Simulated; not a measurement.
The compound is NaVSe2 (R-3m).

```xyz
4
Lattice="-3.0220 -5.6829 -3.0220 -5.6829 -3.0220 -3.0220 -3.0220 -3.0220 -5.6829" Properties=species:S:1:pos:R:3 pbc="T T T"
Na   -5.8635   -5.8635   -5.8635
V     0.0000    0.0000    0.0000
Se   -3.0946   -3.0946   -3.0946
Se   -8.6323   -8.6323   -8.6323
```

The cell and positions are those that the Materials Project relaxed with its own functionals (PBE, PBE+U or r2SCAN), kept fixed. PAW set soft_2, made with PBE.

A constrained-RPA run (non-magnetic LDA; V t2g, bands v1 to c2, 6×6×6 mesh, medium accuracy) builds 3 functions on bands 1.3 eV wide, with 2.0 electrons in the window. The bare on-site interaction is 14.2 eV and the bare J 0.49 eV.

**Question.** What U and J survive the screening?

On the V t2g shell, U = 1.98 eV (14 % of the bare value), U′ = 1.26 eV, J = 0.35 eV.

The parent state is non-magnetic and the interaction static (zero frequency); U depends on the window and the orbitals, so it belongs to this model alone.

Measured cost: 22 min on 4 threads of Arm Neoverse V1, shared host (SCF and constrained RPA, LDA, NaVSe2, 4 atoms, k-mesh 12×12×12, cutoff 420 eV, screening k-mesh 6×6×6).

[Paths, hosts, dates, memory and timing lines, banners, echoed tables and standing remarks are left out of the program output.]

[Logs are printed without paths, hosts, clocks, repeated set-up lines and the standing remarks that a program may print on its own settings, such as how far it seeks lower states.]

[Runs of the session that timed out or met a known fault of the program may be left out.]

[Hosts, paths, dates, database ids (printed as entryN), source tags and the programs' standing remarks are cut or masked in the printed files.]
